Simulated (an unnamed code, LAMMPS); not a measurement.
## Aqueous N(CH3)4+ and HSO4-, 3.7 mol of salt per kg of water at 300 K (204 atoms): a reference run and its variants

Density of this cell: 1.12 g/cm³. The cell holds 204 atoms: 12 C, 3 N, 129 H, 57 O and 3 S. Cell: a = 12.541 Å, b = 12.541 Å, c = 12.541 Å, α = 90.0°, β = 90.0°, γ = 90.0°. 45 H2O, 3 N(CH3)4+, 3 HSO4- placed at random, at 1.11 g/cm³; overlaps pushed apart, then 10 ps at 420 K with MMFF94 bonds, angles, torsions, charges and radii (Halgren, J. Comput. Chem. 17, 490 (1996)) in harmonic and 12-6 forms; SPC/E water (Berendsen, Grigera and Straatsma, J. Phys. Chem. 91, 6269 (1987)). Snapshot after 20 ps at 300 K and fixed volume.

Geometry: as in the input.

Reference run: Kohn-Sham DFT, PBE+D3(BJ), PAW (set soft_2), plane waves (unnamed code), cutoff 420 eV, Γ point, fixed occupations.

- r.m.s. force component: 0.6775 eV/Å
- pressure: -0.2944 GPa
- gap (highest filled to lowest empty level): 4.519 eV
- SCF cycles: 9
- time: 15 s on 8 threads of Intel Xeon Platinum 8488C (Sapphire Rapids), shared host

**Question.** The same geometry is run again with each of these changes. How far do the results move, and how long does each run take?
- support functions medium
- dispersion D3(BJ)+ATM
- support functions high
- own harder PAW set (930 eV)
- cutoff 350 eV
- cutoff 250 eV
- functional revPBE+D3(BJ)
- functional LDA (no dispersion)

Differences are against the plane-wave reference (Kohn-Sham DFT, PBE+D3(BJ), PAW (set soft_2), plane waves), whose r.m.s. force component is 0.678 eV/Å. Energies are set beside the reference only for runs with its functional, potentials and electron count. The program adds a Pulay correction for the finite basis to its stress, so pressure follows the cutoff otherwise than in a code without one. Times are for 8 threads of Intel Xeon Platinum 8488C (Sapphire Rapids), shared host. The reference's time includes ELF and grids, which some other runs skip.

| run | Δ force, r.m.s. (meV/Å) | share of r.m.s. force (%) | Δ energy (meV/atom) | Δ pressure (GPa) | Δ gap (eV) | cycles | time | host memory (GiB) |
| --- | --- | --- | --- | --- | --- | --- | --- | --- |
| reference | - | - | - | - | - | 9 | 15 s | 3.0 |
| support functions medium | 10.7 | 1.59 | -5.34 | -0.066 | 5.0e-4 | 13 | 79 s | 3.8 |
| dispersion D3(BJ)+ATM | 0.28 | 0.0413 | - | 0.0635 | 0 | 9 | 15 s | 3.0 |
| support functions high | 10.6 | 1.56 | -5.41 | -0.0683 | 8.0e-4 | 19 | 5.2 min | 13 |
| own harder PAW set (930 eV) | 10.4 | 1.53 | - | -0.0459 | 0.0051 | 12 | 47 s | 9.1 |
| cutoff 350 eV | 15.3 | 2.26 | 34.9 | 0.0755 | -0.0099 | 9 | 10 s | 2.4 |
| cutoff 250 eV | 178 | 26.3 | 614 | -0.227 | -0.153 | 10 | 7.7 s | 1.7 |
| functional revPBE+D3(BJ) | 58.9 | 8.70 | - | 0.327 | 0.223 | 9 | 14 s | 3.0 |
| functional LDA (no dispersion) | 223 | 32.9 | - | -1.58 | -0.248 | 10 | 13 s | 2.8 |

Among the changes of functional, dispersion, potentials or spin set against this reference, functional LDA (no dispersion) moves the forces most, by 223 meV/Å r.m.s. (33 %). Among numerical settings the force difference runs from 11 meV/Å (support functions high) to 178 meV/Å (cutoff 250 eV). At 204 atoms the fastest of the runs at a preset level, support functions medium, takes roughly 5.4 times the time of plane waves (whose run also made extra analyses, so the like-for-like ratio is larger), in 13 SCF cycles against 9. In energy the support functions at preset levels lie below plane waves at 420 eV. Their grid holds more waves than that cutoff, so part of the difference is likely the reference's own basis error. 

[Hosts, paths, dates, database ids (printed as entryN), source tags and the programs' standing remarks are cut or masked in the printed files.]

[The MMFF94 radii named for the starting cell were scaled by 0.96; in molecules described by MMFF94, hydrogen bound to N, O or S took a small fixed 12-6 site in their place.]
